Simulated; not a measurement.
# F_S (−1) in a 54-atom cell of ZnS (F-43m)

One charge state (−1) of a substitutional impurity in ZnS (F-43m), run in a cell of 54 host atoms with 1 S taken out and 1 F put in.

Main program and level: unnamed code; plane-wave PAW DFT, r2SCAN; relaxation and single points of a defect supercell at fixed charge in a uniform background.

### 1. Set-up

The cell holds 54 atoms: 27 Zn, 26 S and 1 F. Its edges and angles: a = 11.435 Å, b = 11.435 Å, c = 11.435 Å, α = 60.0°, β = 60.0°, γ = 60.0°. It derives from ZnS (space group F-43m). Nearest the centre at fractional (0.250, 0.583, 0.583): F10 at 0.00 Å, Zn35 at 2.33 Å, Zn17 at 2.33 Å, Zn29 at 2.33 Å, Zn33 at 2.33 Å, S16 at 3.81 Å, S12 at 3.81 Å, S52 at 3.81 Å. The cell carries charge −1.

Known beforehand: the electronic dielectric constant, 6.09, and the static one, 9.21, computed on the host (DFPT, PBEsol, on the r2SCAN cell), and a cell off the functional's own equilibrium shifts the ionic part.

The cell's shortest repeat is 11.4 Å.

### 2. Geometry, r2SCAN

Random displacements of about 0.05 Å break the site symmetry at the start, so that the relaxation can reach a distorted minimum if there is one. Forces are taken at one point at (¼, ¼, ¼). The cell holds 1 electron more than the neutral one, with a uniform background that keeps it neutral on the whole.

qm1.relax/input.yaml

```yaml
crystal:
  lattice:
    - [0.0, 8.08548368, 8.08548368]
    - [8.08548368, 0.0, 8.08548368]
    - [8.08548368, 8.08548368, 0.0]
  atoms:
    - { symbol: Zn, position: [0.0, 0.0, 0.0] }
    - { symbol: S, position: [0.25, 0.25, 0.25] }
    - { symbol: Zn, position: [0.0, 0.0, 0.33333333] }
    - { symbol: S, position: [0.25, 0.25, 0.58333333] }
    - { symbol: Zn, position: [0.0, 0.0, 0.66666667] }
    - { symbol: S, position: [0.25, 0.25, 0.91666667] }
    - { symbol: Zn, position: [0.0, 0.33333333, 0.0] }
    - { symbol: S, position: [0.25, 0.58333333, 0.25] }
    - { symbol: Zn, position: [0.0, 0.33333333, 0.33333333] }
    - { symbol: F, position: [0.25, 0.58333333, 0.58333333] }
    - { symbol: Zn, position: [0.0, 0.33333333, 0.66666667] }
    - { symbol: S, position: [0.25, 0.58333333, 0.91666667] }
    - { symbol: Zn, position: [0.0, 0.66666667, 0.0] }
    - { symbol: S, position: [0.25, 0.91666667, 0.25] }
    - { symbol: Zn, position: [0.0, 0.66666667, 0.33333333] }
    - { symbol: S, position: [0.25, 0.91666667, 0.58333333] }
    - { symbol: Zn, position: [0.0, 0.66666667, 0.66666667] }
    - { symbol: S, position: [0.25, 0.91666667, 0.91666667] }
    - { symbol: Zn, position: [0.33333333, 0.0, 0.0] }
    - { symbol: S, position: [0.58333333, 0.25, 0.25] }
    - { symbol: Zn, position: [0.33333333, 0.0, 0.33333333] }
    - { symbol: S, position: [0.58333333, 0.25, 0.58333333] }
    - { symbol: Zn, position: [0.33333333, 0.0, 0.66666667] }
    - { symbol: S, position: [0.58333333, 0.25, 0.91666667] }
    - { symbol: Zn, position: [0.33333333, 0.33333333, 0.0] }
    - { symbol: S, position: [0.58333333, 0.58333333, 0.25] }
    - { symbol: Zn, position: [0.33333333, 0.33333333, 0.33333333] }
    - { symbol: S, position: [0.58333333, 0.58333333, 0.58333333] }
    - { symbol: Zn, position: [0.33333333, 0.33333333, 0.66666667] }
    - { symbol: S, position: [0.58333333, 0.58333333, 0.91666667] }
    - { symbol: Zn, position: [0.33333333, 0.66666667, 0.0] }
    - { symbol: S, position: [0.58333333, 0.91666667, 0.25] }
    - { symbol: Zn, position: [0.33333333, 0.66666667, 0.33333333] }
    - { symbol: S, position: [0.58333333, 0.91666667, 0.58333333] }
    - { symbol: Zn, position: [0.33333333, 0.66666667, 0.66666667] }
    - { symbol: S, position: [0.58333333, 0.91666667, 0.91666667] }
    - { symbol: Zn, position: [0.66666667, 0.0, 0.0] }
    - { symbol: S, position: [0.91666667, 0.25, 0.25] }
    - { symbol: Zn, position: [0.66666667, 0.0, 0.33333333] }
    - { symbol: S, position: [0.91666667, 0.25, 0.58333333] }
    - { symbol: Zn, position: [0.66666667, 0.0, 0.66666667] }
    - { symbol: S, position: [0.91666667, 0.25, 0.91666667] }
    - { symbol: Zn, position: [0.66666667, 0.33333333, 0.0] }
    - { symbol: S, position: [0.91666667, 0.58333333, 0.25] }
    - { symbol: Zn, position: [0.66666667, 0.33333333, 0.33333333] }
    - { symbol: S, position: [0.91666667, 0.58333333, 0.58333333] }
    - { symbol: Zn, position: [0.66666667, 0.33333333, 0.66666667] }
    - { symbol: S, position: [0.91666667, 0.58333333, 0.91666667] }
    - { symbol: Zn, position: [0.66666667, 0.66666667, 0.0] }
    - { symbol: S, position: [0.91666667, 0.91666667, 0.25] }
    - { symbol: Zn, position: [0.66666667, 0.66666667, 0.33333333] }
    - { symbol: S, position: [0.91666667, 0.91666667, 0.58333333] }
    - { symbol: Zn, position: [0.66666667, 0.66666667, 0.66666667] }
    - { symbol: S, position: [0.91666667, 0.91666667, 0.91666667] }
  host:
    repeats: [3, 3, 3]
    atoms:
      - { symbol: Zn, position: [0.0, 0.0, 0.0] }
      - { symbol: S, position: [0.75, 0.75, 0.75] }
total_charge: -1
basis:
  ecutwfc: 500
  xc_grid: 2
hamiltonian:
  xc: r2scan
  pseudopotentials: { kind: paw, paw: { folder: soft_1 } }
kpoints:
  mp_grid: { grid: [1, 1, 1], shift: [0.25, 0.25, 0.25] }
scf:
  occupations: { method: fixed }
  max_iter: 100
output:
  forces: true
  charged_corrections:
    epsilon: 6.09
    static_epsilon: 9.21
    defect_position: [0.25, 0.583333, 0.583333]
relax:
  f_tol: 0.02
  max_steps: 80
  random_displacement: { amplitude: 0.05, seed: 8414 }
checkpoint:
  write: "../qm1.relax.run"
  compress: false
  write_wavefunctions: true
  write_every: 100000
```

Run with:

```
$ dft run input.yaml --threads 4 --pin off --max-ram 15073MiB --backend cpu --events-out ev --progress --plain --runs-dir out
```

Numbers of over 12 decimals in the logs are rounded to 6 here.

Output:

```text
[... repeated set-up lines and file paths are left out, and long positions are rounded to six places ...]
Engine: dft, x86_64-unknown-linux-gnu
Pseudopotentials: kind: paw
Pseudopotential: Zn, paw, valence charge 12, recommended cutoff 500 eV (meta_gga), soft_1/Zn.paw
Pseudopotential: S, paw, valence charge 6, recommended cutoff 500 eV (meta_gga), soft_1/S.paw
Pseudopotential: F, paw, valence charge 7, recommended cutoff 500 eV (meta_gga), soft_1/F.paw
Functional definition: r2SCAN
  parameter k0 = 0.174
  parameter k1 = 0.065
  parameter a1 = 4.9479
  exchange = r2scan_x(k0 = k0, k1 = k1, a1 = a1)
  correlation = r2scan_c
Crystal: 54 atoms, lattice volume = 1057.178 Å³
Basis set: ecut = 500 eV, 26813 PW (Γ), exchange–correlation on 180×180×180 points (8 copies of the dense FFT grid, shifted against one another)
Bands: 298, of which v1, the nominal top of the filled ones, is band 244 counted from 1 (243 counted from 0)
Symmetry: 1 space group operations
k-points: 1
Non-local potential: Zn, projectors of the file, l = 0: 2, l = 1: 2, l = 2: 3, l = 3: 1
Non-local potential: S, projectors of the file, l = 0: 2, l = 1: 2, l = 2: 1
Non-local potential: F, projectors of the file, l = 0: 2, l = 1: 2, l = 2: 1
PAW form: soft (Blöchl's): semilocal exchange-correlation on the pseudo side does not see the compensation charge
PAW frozen core: Zn, regenerated for the run's functional (the file was generated under x = pbe(κ = 0.804, μ = 0.219515), c = pbe(β = 0.066725))
PAW frozen core: S, regenerated for the run's functional (the file was generated under x = pbe(κ = 0.804, μ = 0.219515), c = pbe(β = 0.066725))
PAW frozen core: F, regenerated for the run's functional (the file was generated under x = pbe(κ = 0.804, μ = 0.219515), c = pbe(β = 0.066725))
PAW one-centre angular grid: Zn, 590 points (default); XC on 160 Gauss nodes
PAW one-centre angular grid: S, 302 points (default); XC on 160 Gauss nodes
PAW one-centre angular grid: F, 302 points (default); XC on 160 Gauss nodes
Initial density: superposition of atomic densities (chi_scale 0.1, normalization cell, long waves kept (reshape's long-wave potential 0.56 eV rms))
Initial wavefunctions: pseudopotential atomic-orbital guess
Functional: x = r2scan, c = r2scan; τ floored in thin density (d = 2e-4 eV/Å³)
SCF iter   1: F=—  HF=-114219.952259 eV  |F-HF|=—  |Δ(HF+E_count)|=         —  Δρ=1.48e-1  dr2=4.24e2  dr2_τ=7.46e0  ethr=3.10e-3  ⟨swp⟩=5.0  Hψ=1101  notcnv=0  defer=46
preconditioner: auto → Resta (q_TF=auto, 2.398 Å⁻¹)  ε∞=5.5  [insulator: Δε(μ)=0.021 eV  Ē_g=11.890 eV  n_scr=258 (ndim 8)  ℏωp=25.2 eV  f_vac=0.001  ε∞_Penn≈5.5]
SCF iter   2: F=—  HF=-114214.227013 eV  |F-HF|=—  |Δ(HF+E_count)|=    5.73e0  Δρ=9.69e-2  dr2=6.51e1  dr2_τ=9.24e0  ethr=3.10e-3  ⟨swp⟩=7.0  Hψ=1406  notcnv=0  defer=50
SCF iter   3: F=—  HF=-114197.271301 eV  |F-HF|=—  |Δ(HF+E_count)|=    1.70e1  Δρ=4.45e-2  dr2=1.77e1  dr2_τ=5.50e-1  ethr=3.10e-3  ⟨swp⟩=6.0  Hψ=837  notcnv=0  defer=51
SCF iter   4: F=—  HF=-114193.050051 eV  |F-HF|=—  |Δ(HF+E_count)|=    4.22e0  Δρ=1.15e-2  dr2=7.67e-1  dr2_τ=4.21e-2  ethr=3.10e-3  ⟨swp⟩=4.0  Hψ=651  notcnv=0  defer=49
SCF iter   5: F=—  HF=-114193.113995 eV  |F-HF|=—  |Δ(HF+E_count)|=   6.39e-2  Δρ=7.88e-3  dr2=4.96e-1  dr2_τ=9.81e-3  ethr=1.57e-4  ⟨swp⟩=3.0  Hψ=580  notcnv=0  defer=52
SCF iter   6: F=—  HF=-114192.995680 eV  |F-HF|=—  |Δ(HF+E_count)|=   1.18e-1  Δρ=4.06e-3  dr2=1.74e-1  dr2_τ=2.52e-3  ethr=1.02e-4  ⟨swp⟩=3.0  Hψ=473  notcnv=0  defer=52
SCF iter   7: F=—  HF=-114192.956662 eV  |F-HF|=—  |Δ(HF+E_count)|=   3.90e-2  Δρ=9.48e-4  dr2=1.06e-2  dr2_τ=1.11e-4  ethr=3.57e-5  ⟨swp⟩=3.0  Hψ=515  notcnv=0  defer=52
SCF iter   8: F=—  HF=-114192.954907 eV  |F-HF|=—  |Δ(HF+E_count)|=   1.76e-3  Δρ=4.22e-4  dr2=1.49e-3  dr2_τ=1.33e-5  ethr=2.17e-6  ⟨swp⟩=2.0  Hψ=578  notcnv=0  defer=51
SCF iter   9: F=—  HF=-114192.955144 eV  |F-HF|=—  |Δ(HF+E_count)|=   2.37e-4  Δρ=1.59e-4  dr2=3.22e-4  dr2_τ=1.04e-5  ethr=3.05e-7  ⟨swp⟩=2.0  Hψ=486  notcnv=0  defer=52
SCF iter  10: F=—  HF=-114192.955116 eV  |F-HF|=—  |Δ(HF+E_count)|=   2.74e-5  Δρ=5.01e-5  dr2=1.92e-5  dr2_τ=1.20e-6  ethr=6.60e-8  ⟨swp⟩=3.0  Hψ=514  notcnv=0  defer=52
SCF iter  11: F=-114192.955115 eV  HF=-114192.955115 eV  |F-HF|=4.99e-7  |Δ(HF+E_count)|=   1.00e-6  Δρ=9.83e-6  dr2=8.55e-7  dr2_τ=3.60e-8  ethr=2.05e-9  ⟨swp⟩=6.0  Hψ=1081  notcnv=0
SCF 1 converged in 11 iterations: F = -114192.955115 eV  dr2 = 8.55e-7
  greatest PAW one-centre occupation: 0.985 electrons in one spin orbital (limit 2), on the Zn atom at site 34 (counted from 0), in its partial waves of l = 2
relax step   1: F+E_penalty+E_count = -114192.95511466 eV  Δ(F+E_penalty+E_count) = +0.000e0 eV  max|allowed force component| = 9.368e-1 eV/Å  Δτ_max = 0.0000 Å  (11 SCF iters, dr2 threshold 1.00e-5 eV, accepted)
[... the SCF cycles and remarks between the steps are left out from here to the last step ...]
relax step   2: F+E_penalty+E_count = -114193.67678505 eV  Δ(F+E_penalty+E_count) = -7.217e-1 eV  max|allowed force component| = 4.908e-1 eV/Å  Δτ_max = 0.1221 Å  (7 SCF iters, dr2 threshold 5.48e-5 eV, accepted)
relax step   3: F+E_penalty+E_count = -114193.90370542 eV  Δ(F+E_penalty+E_count) = -2.269e-1 eV  max|allowed force component| = 1.105e-1 eV/Å  Δτ_max = 0.1000 Å  (7 SCF iters, dr2 threshold 1.51e-5 eV, accepted)
relax step   4: F+E_penalty+E_count = -114193.92697672 eV  Δ(F+E_penalty+E_count) = -2.327e-2 eV  max|allowed force component| = 1.077e-1 eV/Å  Δτ_max = 0.0939 Å  (8 SCF iters, dr2 threshold 7.63e-7 eV, accepted)
relax step   5: F+E_penalty+E_count = -114193.96753319 eV  Δ(F+E_penalty+E_count) = -4.056e-2 eV  max|allowed force component| = 2.511e-1 eV/Å  Δτ_max = 0.1955 Å  (9 SCF iters, dr2 threshold 7.25e-7 eV, accepted)
relax step   6: F+E_penalty+E_count = -114194.02223278 eV  Δ(F+E_penalty+E_count) = -5.470e-2 eV  max|allowed force component| = 3.189e-1 eV/Å  Δτ_max = 0.1952 Å  (7 SCF iters, dr2 threshold 5.99e-5 eV, accepted)
relax step   7: F+E_penalty+E_count = -114194.15044930 eV  Δ(F+E_penalty+E_count) = -1.282e-1 eV  max|allowed force component| = 3.866e-1 eV/Å  Δτ_max = 0.2000 Å  (7 SCF iters, dr2 threshold 1.00e-4 eV, accepted)
relax step   8: F+E_penalty+E_count = -114194.28802645 eV  Δ(F+E_penalty+E_count) = -1.376e-1 eV  max|allowed force component| = 3.450e-1 eV/Å  Δτ_max = 0.1912 Å  (6 SCF iters, dr2 threshold 1.00e-4 eV, accepted)
relax step   9: F+E_penalty+E_count = -114194.40344017 eV  Δ(F+E_penalty+E_count) = -1.154e-1 eV  max|allowed force component| = 3.438e-1 eV/Å  Δτ_max = 0.1950 Å  (6 SCF iters, dr2 threshold 9.48e-5 eV, accepted)
relax step  10: F+E_penalty+E_count = -114194.49581761 eV  Δ(F+E_penalty+E_count) = -9.238e-2 eV  max|allowed force component| = 4.322e-1 eV/Å  Δτ_max = 0.1947 Å  (6 SCF iters, dr2 threshold 9.41e-5 eV, accepted)
relax step  11: F+E_penalty+E_count = -114194.60001595 eV  Δ(F+E_penalty+E_count) = -1.042e-1 eV  max|allowed force component| = 1.734e-1 eV/Å  Δτ_max = 0.2000 Å  (7 SCF iters, dr2 threshold 1.00e-4 eV, accepted)
relax step  12: F+E_penalty+E_count = -114194.65134766 eV  Δ(F+E_penalty+E_count) = -5.133e-2 eV  max|allowed force component| = 1.159e-1 eV/Å  Δτ_max = 0.1951 Å  (8 SCF iters, dr2 threshold 4.84e-6 eV, accepted)
relax step  13: F+E_penalty+E_count = -114194.66989403 eV  Δ(F+E_penalty+E_count) = -1.855e-2 eV  max|allowed force component| = 1.714e-1 eV/Å  Δτ_max = 0.2000 Å  (8 SCF iters, dr2 threshold 2.16e-6 eV, accepted)
relax step  14: F+E_penalty+E_count = -114194.68386800 eV  Δ(F+E_penalty+E_count) = -1.397e-2 eV  max|allowed force component| = 5.137e-2 eV/Å  Δτ_max = 0.1218 Å  (7 SCF iters, dr2 threshold 1.31e-5 eV, accepted)
relax step  15: F+E_penalty+E_count = -114194.68119371 eV  Δ(F+E_penalty+E_count) = +2.674e-3 eV  max|allowed force component| = 8.383e-2 eV/Å  Δτ_max = 0.0581 Å  (9 SCF iters, rejected (line search))
SCF iter   1: F=—  HF=-114194.649790 eV  |F-HF|=—  |Δ(HF+E_count)|=         —  Δρ=1.61e-3  dr2=1.86e-2  dr2_τ=6.39e-2  ethr=5.70e-5  ⟨swp⟩=6.0  Hψ=685  notcnv=0  defer=52
SCF iter   2: F=—  HF=-114194.685177 eV  |F-HF|=—  |Δ(HF+E_count)|=   3.54e-2  Δρ=7.54e-4  dr2=4.32e-3  dr2_τ=1.67e-4  ethr=3.81e-6  ⟨swp⟩=4.0  Hψ=576  notcnv=0  defer=52
SCF iter   3: F=—  HF=-114194.684979 eV  |F-HF|=—  |Δ(HF+E_count)|=   1.97e-4  Δρ=2.43e-4  dr2=6.29e-4  dr2_τ=1.90e-5  ethr=8.85e-7  ⟨swp⟩=2.0  Hψ=494  notcnv=0  defer=52
SCF iter   4: F=—  HF=-114194.684994 eV  |F-HF|=—  |Δ(HF+E_count)|=   1.49e-5  Δρ=1.75e-4  dr2=1.99e-4  dr2_τ=2.91e-6  ethr=1.29e-7  ⟨swp⟩=2.0  Hψ=492  notcnv=0  defer=52
SCF iter   5: F=—  HF=-114194.684949 eV  |F-HF|=—  |Δ(HF+E_count)|=   4.54e-5  Δρ=3.93e-5  dr2=2.47e-5  dr2_τ=5.68e-7  ethr=4.08e-8  ⟨swp⟩=2.0  Hψ=492  notcnv=0  defer=50
SCF iter   6: F=—  HF=-114194.685611 eV  |F-HF|=—  |Δ(HF+E_count)|=   6.62e-4  Δρ=1.77e-5  dr2=2.55e-6  dr2_τ=1.44e-7  ethr=5.06e-9  ⟨swp⟩=2.0  Hψ=492  notcnv=0  defer=50
SCF iter   7: F=—  HF=-114194.685611 eV  |F-HF|=—  |Δ(HF+E_count)|=   2.65e-7  Δρ=9.53e-6  dr2=6.82e-7  dr2_τ=3.12e-8  ethr=5.22e-10  ⟨swp⟩=3.0  Hψ=648  notcnv=0  defer=50
SCF iter   8: F=-114194.685611 eV  HF=-114194.685611 eV  |F-HF|=2.98e-8  |Δ(HF+E_count)|=   2.52e-8  Δρ=2.97e-6  dr2=8.59e-8  dr2_τ=2.18e-9  ethr=2.05e-11  ⟨swp⟩=4.0  Hψ=1256  notcnv=0
SCF 16 converged in 8 iterations: F = -114194.685611 eV  dr2 = 8.59e-8
relax step  16: F+E_penalty+E_count = -114194.68561145 eV  Δ(F+E_penalty+E_count) = -1.743e-3 eV  max|allowed force component| = 1.221e-2 eV/Å  Δτ_max = 0.0282 Å  (8 SCF iters, accepted)
NSCF: frozen V_eff on 1 k-points
the band table was solved once a step of the walk had ended and its energy, with any forces and stress, was formed, with the checks that follow a solve (1320 applications of the Hamiltonian). They found nothing against the state; [...]
iter 1 solved again at ethr=1.76e-11 eV; its pass at ethr=3.10e-3 eV (dr2=8.60e-8 eV) is discarded
SCF iter   1: F=—  HF=-114194.685611 eV  |F-HF|=—  |Δ(HF+E_count)|=         —  Δρ=2.97e-6  dr2=8.59e-8  dr2_τ=2.18e-9  ethr=1.76e-11  ⟨swp⟩=1.0  Hψ=828  notcnv=0
SCF iter   2: F=-114194.685611 eV  HF=-114194.685611 eV  |F-HF|=5.97e-10  |Δ(HF+E_count)|=  7.28e-11  Δρ=1.48e-6  dr2=3.15e-8  dr2_τ=4.63e-10  ethr=1.76e-11  ⟨swp⟩=5.0  Hψ=1011  notcnv=0
SCF 17 converged in 2 iterations: F = -114194.685611 eV  dr2 = 3.15e-8
NSCF: frozen V_eff on 1 k-points
the band table was solved once a step of the walk had ended and its energy, with any forces and stress, was formed, with the checks that follow a solve (908 applications of the Hamiltonian). They found nothing against the state; [...]
SCF converged after 2 iterations
Free energy (F): -114194.685611 eV
Harris-Foulkes:  -114194.685611 eV  (|F-HF|=5.97e-10)
Internal energy: -114194.685611 eV  (E = F + TS)
E sigma→0 (E₀):  -114194.685611 eV
Fermi energy:    6.277989 eV
--- Per-component energies (eV) ---
  E_band       = -107.687720
  E_kinetic    = 6906.155679
  E_local      = -62073.393898  (includes V_loc(G=0)·N_el)
  E_nonlocal   = 23302.528067
  E_hartree    = 23759.580477
  E_xc         = -4154.594969
  E_vxc        = -3823.581565  (∫ρ·V_xc dr)
  E_paw        = -67995.747072  (= ΣΔE_a)
  E_vpaw       = -12126.949107  (= ΣTr[D̂ρ^β])
  E_aug_tail   = 0.002192  (compensation charges beyond the density's cutoff)
  E_vtau       = 188.385783  (kinetic-family band-sum trace: ∫τ·v_τ [+ j·A + Jᵃ·Aᵃ] dr)
  E_ewald      = -33931.400106
  E_core_change = -7.815982  (= ΣΔE_core)
  E_smearing   = -0.000000  (= −TS)
  E_closure    = 0.000000  (closes the sum)
  E_deformation_potential = -11.781832  (in the stress; not in F)
  Σ components = -114194.685611   (vs F -114194.685611, Δ=0.00e0)
--- Forces (eV/Å), atoms counted from 1 ---
  atom   1  Zn     0.00272511    -0.00012284     0.00276308
  atom   2  S      0.00143804     0.00237541    -0.00168797
  [... 7 atoms left out ...]
  atom  10  F      0.00303357    -0.00704707    -0.00551392
  [... 1 atom left out ...]
  atom  12  S      0.00367699     0.00218950     0.00124406
  [... 3 atoms left out ...]
  atom  16  S      0.00008889     0.00541493     0.00069468
  atom  17  Zn    -0.00409250    -0.00064210     0.00261551
  [... 10 atoms left out ...]
  atom  28  S      0.00282833     0.00292312     0.00328485
  atom  29  Zn    -0.00477253    -0.00628806    -0.00637490
  [... 3 atoms left out ...]
  atom  33  Zn     0.00218584     0.00172461    -0.00278726
  [... 1 atom left out ...]
  atom  35  Zn     0.01058366    -0.00424862     0.01215413
  [... 12 atoms left out ...]
  atom  48  S     -0.00152724     0.00007316     0.00419964
  [... 3 atoms left out ...]
  atom  52  S     -0.00596112     0.00379031    -0.00121823
  [... 2 atoms left out ...]
  max |Σ_I F_I| component: 1.16e-3 eV/Å
--- Charged-cell corrections in eV (Makov–Payne, q = -1.000 e, ε = 9.210) ---
  F (periodic)     = -114194.685611  (uncorrected; the corrections below are reported, never added to it)
  E_corr1          = +0.221642  (monopole, q²α_M/2εL)
  F Makov-Payne    = -114194.463969  (F + E_corr1; no measured alignment; for a localised charge, not one spread in a band: unchecked)
  no potential alignment in this run, which stands beside a crystal: run the host's input off dft write-host-input, and read the two finished runs by dft place-levels (neither reads a slab, a wire or a sheet, whose cell leaves a vacuum)
--- Band table (eV) ---
  k-point 0: bands = ["-18.4291", "-8.1466", "-7.7736", "-7.6038", [... 290 left out ...] "12.6440", "12.8017", "12.8495", "12.8767"]
--- Relaxed structure (16 steps of the walk, 15 accepted, 0 SCFs on fresh bases) ---
  F+E_penalty+E_count = -114194.68561145 eV   max|allowed force component| = 1.221e-2 eV/Å
  atoms:
    - { symbol: Zn, position: [0.001822, -0.001447, 0.001251] }
    - { symbol: S, position: [0.252879, 0.246245, 0.259069] }
    [... 7 atoms left out ...]
    - { symbol: F, position: [0.176425, 0.657451, 0.509928] }
    [... 1 atom left out ...]
    - { symbol: S, position: [0.251823, 0.578739, 0.917872] }
    [... 3 atoms left out ...]
    - { symbol: S, position: [0.256480, 0.899687, 0.590260] }
    - { symbol: Zn, position: [-0.011525, 0.675445, 0.661328] }
    [... 10 atoms left out ...]
    - { symbol: S, position: [0.584066, 0.578757, 0.585580] }
    - { symbol: Zn, position: [0.332283, 0.383774, 0.666001] }
    [... 3 atoms left out ...]
    - { symbol: Zn, position: [0.327598, 0.675581, 0.321945] }
    [... 1 atom left out ...]
    - { symbol: Zn, position: [0.334950, 0.597159, 0.668824] }
    [... 12 atoms left out ...]
    - { symbol: S, position: [0.920862, 0.583636, 0.911820] }
    [... 3 atoms left out ...]
    - { symbol: S, position: [0.912997, 0.923087, 0.585358] }
    [... 2 atoms left out ...]
```

The job ended after 8.2 min (4 threads of Intel Xeon Platinum 8375C at 2.90GHz (Ice Lake), shared host; peak memory 3 GiB; 28 min of CPU time).

(Continued in part 2 of 2.)

[Logs are printed without paths, hosts, clocks, repeated set-up lines and the standing remarks that a program may print on its own settings, such as how far it seeks lower states.]

[Hosts, paths, dates, database ids (printed as entryN), source tags and the programs' standing remarks are cut or masked in the printed files.]

[A defect's name tells the site on which it was built; relaxed atoms can leave that site.]

[For some hosts the program warned that the k-mesh of the response run may be too coarse for force constants and the static dielectric constant; such warnings are not shown here.]
